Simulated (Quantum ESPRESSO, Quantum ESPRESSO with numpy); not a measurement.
# What limits the mobility in K2Se

Estimate the carrier mobilities of K2Se from masses, dielectric constants, phonons and deformation potentials. The cell was relaxed beforehand at this level; its volume lies 10.2 % under that of the starting entry.

Calculated with Quantum ESPRESSO 7.5; DFT LDA, scalar-relativistic, plane waves, GBRV ultrasoft pseudopotentials.

**1. Starting point**

Symmetry: Fm-3m, No. 225, cubic system. Conventional cell: a = 7.407 Å, b = 7.407 Å, c = 7.407 Å, α = 90.00°, β = 90.00°, γ = 90.00°. K has 4 Se at 3.21 Å nearest. Se has 8 K at 3.21 Å nearest. Farther neighbours and most contacts between anions are not listed.

**2. Ground state**

The self-consistent density of the unstrained cell, on which its band runs build.

scf.in

```
 &control
    calculation='scf',
    prefix='x',
    outdir='./tmp',
    pseudo_dir='./pseudo',
    tprnfor=.true.,
    tstress=.true.,
 /
 &system
    ibrav=0,
    nat=3,
    ntyp=2,
    ecutwfc=40.0,
    ecutrho=240.0,
    occupations='fixed',
    nbnd=14,
 /
 &electrons
    conv_thr=1.0d-12,
    mixing_beta=0.7,
    electron_maxstep=100,
 /
ATOMIC_SPECIES
 K      39.0983  K.upf
 Se     78.9710  Se.upf
CELL_PARAMETERS angstrom
     0.000000000    3.703401391    3.703401391
     3.703401391    0.000000000    3.703401391
     3.703401391    3.703401391    0.000000000
ATOMIC_POSITIONS crystal
 K      0.250000000   0.250000000   0.250000000
 K      0.750000000   0.750000000   0.750000000
 Se     0.000000000   0.000000000   0.000000000
K_POINTS automatic
 6 6 6 0 0 0
```

Launch:

```bash
$ OMP_NUM_THREADS=1 mpirun -n 4 pw.x -nk 4 -in scf.in > scf.out
```

The program printed:

```text
Program PWSCF v.7.5

     This program is part of the open-source Quantum ESPRESSO suite
     for quantum simulation of materials; please cite
         "P. Giannozzi et al., J. Phys.:Condens. Matter 21 395502 (2009);
         "P. Giannozzi et al., J. Phys.:Condens. Matter 29 465901 (2017);
         "P. Giannozzi et al., J. Chem. Phys. 152 154105 (2020);
     in publications or presentations arising from this work. More details at

     Message from routine setup:
[...]
Total force =     0.000000     Total SCF correction =     0.000000

     Computing stress (Cartesian axis) and pressure

          total   stress  (Ry/bohr**3)                   (kbar)     P=       -4.02
[...]
0.00000000  -0.00002733   0.00000000            0.00       -4.02        0.00
   0.00000000   0.00000000  -0.00002733            0.00        0.00       -4.02

     Writing all to output data dir ./tmp/x.save/ :
     XML data file, charge density, pseudopotentials, collected wavefunctions

   JOB DONE.
[key lines of the parts left out:]
!    total energy              =    -157.36225845 Ry
convergence has been achieved in  19 iterations
```

The job ended after 13 s (4 MPI ranks of Arm Neoverse V2, shared host; peak memory 0.1 GiB; 51 s of CPU time).

Numbers from this step:

```
free energy                  : -2141.0226 eV
energy per atom              : -713.6742 eV
volume per atom              : 33.86 Å³
pressure                     : -0.4020 GPa
gap on the ground-state mesh : 2.110 eV
```

At this level the gap is 2.11 eV on the k-mesh of the self-consistent run, which can miss the band edges.

**3. Curvature at the band edges**

Central differences along 13 directions give the curvature at each extremum. Two step lengths are used, which the caption names.

bands.in

```
 &control
  verbosity = 'high'
    calculation='bands',
    prefix='x',
    outdir='./tmp',
    pseudo_dir='./pseudo',
 /
 &system
  nbnd = 21
    ibrav=0,
    nat=3,
    ntyp=2,
    ecutwfc=40.0,
    ecutrho=240.0,
    occupations='fixed',
 /
 &electrons
  diago_full_acc = .true.
  diago_thr_init = 1.0d-9
    conv_thr=1.0d-12,
    mixing_beta=0.7,
    electron_maxstep=100,
 /
ATOMIC_SPECIES
 K      39.0983  K.upf
 Se     78.9710  Se.upf
CELL_PARAMETERS angstrom
     0.000000000    3.703401391    3.703401391
     3.703401391    0.000000000    3.703401391
     3.703401391    3.703401391    0.000000000
ATOMIC_POSITIONS crystal
 K      0.250000000   0.250000000   0.250000000
 K      0.750000000   0.750000000   0.750000000
 Se     0.000000000   0.000000000   0.000000000
K_POINTS crystal
 106
   0.000000000  0.000000000  0.000000000 1
   0.000000000  0.004715317  0.004715317 1
   0.004715317  0.000000000  0.004715317 1
   0.004715317  0.004715317  0.000000000 1
   0.003334233  0.003334233  0.006668465 1
  -0.003334233  0.003334233  0.000000000 1
   0.003334233  0.006668465  0.003334233 1
  -0.003334233  0.000000000  0.003334233 1
      [... 98 more points cut here ...]
```

Launch:

```bash
$ OMP_NUM_THREADS=1 mpirun -n 4 pw.x -nk 4 -in bands.in > bands.out
```

The program printed:

```text
[banner, memory and clock lines left out]
Program PWSCF v.7.5

     Atomic positions and unit cell read from directory:
     ./tmp/x.save/

     Message from routine setup:
     using ibrav=0 with symmetry is DISCOURAGED, use correct ibrav instead

     G-vector sticks info

     bravais-lattice index     =            0
     lattice parameter (alat)  =       9.8973  a.u.
     unit-cell volume          =     685.5339 (a.u.)^3
     number of atoms/cell      =            3
     number of atomic types    =            2
     number of electrons       =        24.00
[...]
10.2522  10.2522  10.8178  10.8193  10.8193

          k = 0.0000 0.0067-0.0000 (  2891 PWs)   bands (ev):

[...]
10.2522  10.2522  10.8178  10.8193  10.8193

          k =-0.0000 0.0000 0.0067 (  2891 PWs)   bands (ev):

[...]
10.2522  10.2522  10.8178  10.8193  10.8193

     [... levels at further points cut ...]
          k =-0.6686-0.0385-0.0385 (  2925 PWs)   bands (ev):

   -26.0484 -26.0188 -10.1645  -9.9574  -9.9564  -9.5909  -9.5902  -9.5571
    -7.1113   1.8229   2.7275   2.7422   5.9424   7.6903   9.0361   9.4675
     9.9990  10.0678  10.4796  10.6765  10.7577

     XML data file, pseudopotentials, collected wavefunctions
```

It took 55 s on 4 MPI ranks; peak memory 0.09 GiB; 3.6 min of CPU time.

Numbers from this step:

```yaml
gap: 2.11 eV
least_direct_gap_at_the_extrema: 2.359 eV
```

Principal masses from central differences at 0.008 and 0.03 1/Å; none where several bands meet, where no mass tensor could be fitted or where the gap at the point is too small for a parabola; 0.04 and 0.08 1/Å away from Γ, extrapolated to zero step, since the plane-wave count jumps with k. Band extrema:

| band | point | k1 | k2 | k3 | valleys in the zone | degeneracy | E - E_VBM (eV) | direct gap there (eV) | m1 (m_e) | m2 (m_e) | m3 (m_e) | DOS mass of one valley (m_e) | conductivity mass (m_e) | non-parabolicity (1/eV) |
| --- | --- | --- | --- | --- | --- | --- | --- | --- | --- | --- | --- | --- | --- | --- |
| conduction | Γ | 0 | 0 | 0 | 1 | 1 | 2.11 | 2.359 | 0.301 | 0.301 | 0.301 | 0.301 | 0.301 | - |
| valence | X | 0 | 0.5 | 0.5 | 3 | 2 | 0 | 3.173 | - | - | - | - | - | - |

The refined gap is 2.110 eV, within a few meV of the value on the ground-state mesh.

**4. Deformation potentials**

Levels of different cells share no zero. Differences between bands need none; single edges are taken against the potential at the nuclei and a deep semicore band.

This step: DFT LDA, scalar-relativistic, plane waves, GBRV ultrasoft pseudopotentials (Quantum ESPRESSO with numpy post-processing).

This step gave:

* bulk modulus: 21.8 GPa
* conduction volume potential: -0.594 eV, from the deepest semicore band
* valence volume potential: 1.453 eV, from the deepest semicore band
* C11: 35.2 GPa
* C12: 14.8 GPa
* C44: 8.8 GPa
* effective acoustic potentials: 0.59 eV, electrons, as the scattering model takes them: the volume part, with a shear part where a uniaxial potential or b and d were obtained; below cubic symmetry the r.m.s. over the strain directions that were run, each counted once
* volume deformation potential of the gap: -2.048 eV, dE_gap/dlnV
* pressure coefficient of the gap: 93.8 meV/GPa

Central differences at +-0.01; hydro per unit volume strain; trig: xy = yz = xz; mean over a degenerate set; potential at the nuclei: smooth potential under a Gaussian of 0.2 Å, mean over atoms; neither reference gives absolute potentials. Deformation, by row:

| strain | band | point | kx (Å⁻¹) | ky (Å⁻¹) | kz (Å⁻¹) | dE/d(strain), from the electrostatic potential at the nuclei (eV) | the same from the deepest semicore band (eV) | lowest branch less the mean (eV) | highest branch less the mean (eV) |
| --- | --- | --- | --- | --- | --- | --- | --- | --- | --- |
| hydro | conduction | Γ | 0 | 0 | 0 | -0.53 | -0.594 | - | - |
| hydro | valence | X | -0.848 | 0 | 0 | 1.517 | 1.453 | 0 | 0 |
| zz | conduction | Γ | 0 | 0 | 0 | -0.528 | -0.596 | - | - |
| zz | valence | X | -0.848 | 0 | 0 | 1.015 | 0.948 | -0.298 | 0.298 |
| zz | valence | X | 0 | 0 | -0.848 | 2.524 | 2.457 | 0 | 0 |
| trig | conduction | Γ | 0 | 0 | 0 | -0.02 | -0.023 | - | - |
| trig | valence | X | -0.848 | 0 | 0 | -0.012 | -0.015 | -2.143 | 2.143 |

One per cent more volume, by uniform scaling, moves the gap of 2.11 eV by -20 meV.

**5. Linear response at Γ**

The response to fields and displacements at Γ gives ε∞, the Born charges and the optical modes.

This step: DFT LDA, scalar-relativistic, plane waves, GBRV ultrasoft pseudopotentials (Quantum ESPRESSO 7.5).

ph.in

```
phonons
 &inputph
    prefix='x',
    outdir='./tmp',
    fildyn='g.dyn',
    tr2_ph=1.0d-16,
    epsil=.true.,
 /
0.000000000 0.000000000 0.000000000
```

scf.in is that of step 2.

Launch:

```bash
$ OMP_NUM_THREADS=1 mpirun -n 4 ph.x -nk 4 -in ph.in > ph.out
```

The program printed:

```text
[banner, memory and clock lines left out]
Program PHONON v.7.5

     ./tmp/x.save/

     IMPORTANT: XC functional enforced from input :
     Exchange-correlation= PZ
                           (   1   1   0   0   0   0   0)
     Any further DFT definition will be discarded
     Please, verify this is what you really want

     G-vector sticks info

     Reading collected, re-writing distributed wavefunctions in ./tmp/

     Number and degeneracy of irreps per q-point
       N         xq(1)         xq(2)         xq(3)   N irreps
[...]
freq (    1) =       0.081398 [THz] =       2.715139 [cm-1]
     freq (    2) =       0.081398 [THz] =       2.715139 [cm-1]
     freq (    3) =       0.081398 [THz] =       2.715139 [cm-1]
[...]
freq (    8) =       4.154213 [THz] =     138.569628 [cm-1]
     freq (    9) =       4.154213 [THz] =     138.569628 [cm-1]
 **************************************************************************

     Mode symmetry, O_h (m-3m)  point group:

     freq (   1-   3) =          2.7  [cm-1]   --> T_1u G_15  G_4- I
     freq (   4-   6) =        130.5  [cm-1]   --> T_2g G_25' G_5+ R
     freq (   7-   9) =        138.6  [cm-1]   --> T_1u G_15  G_4- I
```

Elapsed: 3 min, on 4 MPI ranks; peak memory 0.21 GiB; 11 min of CPU time.

ε∞:

```
3.45 0.00 0.00
0.00 3.45 0.00
0.00 0.00 3.45
```

Born charge (rows field, columns displacement), before the sum rule (e), principal values of the symmetric part by kind of site:

| atom | atoms with these values | low | middle | high | mean |
| --- | --- | --- | --- | --- | --- |
| K1 | 2 | 0.91 | 0.91 | 0.91 | 0.91 |
| Se3 | 1 | -1.85 | -1.85 | -1.85 | -1.85 |

In full for K1:

```
0.91 0.00 0.00
0.00 0.91 0.00
0.00 0.00 0.91
```

Normalised displacements of the dynamical-matrix file; no sum rule. The modes at Γ (shares of kinetic energy by element, %):

```
mode  frequency (cm⁻¹)           symmetry  K %  Se %
   1               2.7   T_1u G_15 G_4- I   50    50
   2               2.7   T_1u G_15 G_4- I   50    50
   3               2.7   T_1u G_15 G_4- I   50    50
   4             130.5  T_2g G_25' G_5+ R  100     0
   5             130.5  T_2g G_25' G_5+ R  100     0
   6             130.5  T_2g G_25' G_5+ R  100     0
   7             138.6   T_1u G_15 G_4- I   50    50
   8             138.6   T_1u G_15 G_4- I   50    50
   9             138.6   T_1u G_15 G_4- I   50    50
```

Displacements in mode 5 (130.5 cm⁻¹), the largest set to 1:
```
K1   0.88  1.00  0.63
K2  -0.88 -1.00 -0.63
Se3  0.00  0.00  0.00
```

Displacements in mode 8 (138.6 cm⁻¹), the largest set to 1:
```
K1   1.00  0.91  0.00
K2   1.00  0.91  0.00
Se3 -0.99 -0.90  0.00
```

The ε∞ is isotropic, 3.45. Mean Born charge (rows field, columns displacement), before the sum rule: K1 0.91, Se3 -1.85 e.

**6. Modes, infrared intensities and the static constant**

The dynamical matrix is diagonalised with the sum rule, and the modes' dipoles give the ionic part of the static constant.

dynmat.in

```
 &input
    fildyn='g.dyn',
    asr='simple',
    fileig='dynmat.eig',
    lperm=.true.,
 /
```

Launch:

```bash
$ dynmat.x -in dynmat.in > dynmat.out
```

The program printed:

```text
[banner, memory and clock lines left out]
Program DYNMAT v.7.5

     Reading Dynamical Matrix from file g.dyn
     ...Force constants read
     ...epsilon and Z* read
     A direction for q was not specified:TO-LO splitting will be absent

     Polarizability (A^3 units)
     multiply by 0.550131 for Clausius-Mossotti correction
        19.831883    0.000000   -0.000000
        -0.000000   19.831883    0.000000
         0.000000   -0.000000   19.831883

     IR activities are in (D/A)^2/amu units

# mode   [cm-1]    [THz]      IR
    1     -0.00   -0.0000    0.0000
[...]
... with zone-center polar mode contributions
[...]
-0.000000    5.634709    0.000000
        -0.000000    0.000000    5.634709

0    -0.000000   0.000000   )
 ( -0.000000   0.000000    -0.579237   0.000000    -0.000000   0.000000   )
 ( -0.000000   0.000000     0.573557   0.000000     0.000000   0.000000   )
     freq (    9) =       4.153399 [THz] =     138.542482 [cm-1]
 (  0.000000   0.000000     0.000000   0.000000    -0.579237   0.000000   )
 (  0.000000   0.000000     0.000000   0.000000    -0.579237   0.000000   )
 (  0.000000   0.000000    -0.000000   0.000000     0.573557   0.000000   )
 **************************************************************************
```

It took 0.47 s on 1 thread; peak memory 0.21 GiB.

Unit eigenvectors of the mass-weighted matrix after the sum rule; no LO-TO term. Modes at Γ, with each element's share of the kinetic energy:

| mode | frequency (cm⁻¹) | symmetry | K % | Se % |
| --- | --- | --- | --- | --- |
| 1 | 0.0 | T_1u G_15 G_4- I | 50 | 50 |
| 2 | 0.0 | T_1u G_15 G_4- I | 50 | 50 |
| 3 | 0.0 | T_1u G_15 G_4- I | 50 | 50 |
| 4 | 130.4 | T_2g G_25' G_5+ R | 100 | 0 |
| 5 | 130.4 | T_2g G_25' G_5+ R | 100 | 0 |
| 6 | 130.4 | T_2g G_25' G_5+ R | 100 | 0 |
| 7 | 138.5 | T_1u G_15 G_4- I | 50 | 50 |
| 8 | 138.5 | T_1u G_15 G_4- I | 50 | 50 |
| 9 | 138.5 | T_1u G_15 G_4- I | 50 | 50 |

Each mode apart, no LO-TO term. Lines of the infrared spectrum (strongest = 100):

```
position (cm⁻¹)  lines merged              label  IR intensity, relative
            130             3  T_2g G_25' G_5+ R                     0.0
            139             3   T_1u G_15 G_4- I                     100
```

ε₀ (ions relaxed, fixed cell):

```
5.63 0.00 0.00
0.00 5.63 0.00
0.00 0.00 5.63
```

The highest mode in this list at Γ, 138.5 cm⁻¹, has its largest share on K (50 % of the kinetic energy). The strongest infrared line lies at 139 cm⁻¹ (T_1u G_15 G_4- I).

(Continued in part 2 of 2.)

[Launcher and loader lines and one remark on files are left out of these logs.]

[Logs are printed without paths, hosts, clocks, repeated set-up lines and the standing remarks that a program may print on its own settings, such as how far it seeks lower states.]

[Hosts, paths, dates, database ids (printed as entryN), source tags and the programs' standing remarks are cut or masked in the printed files.]
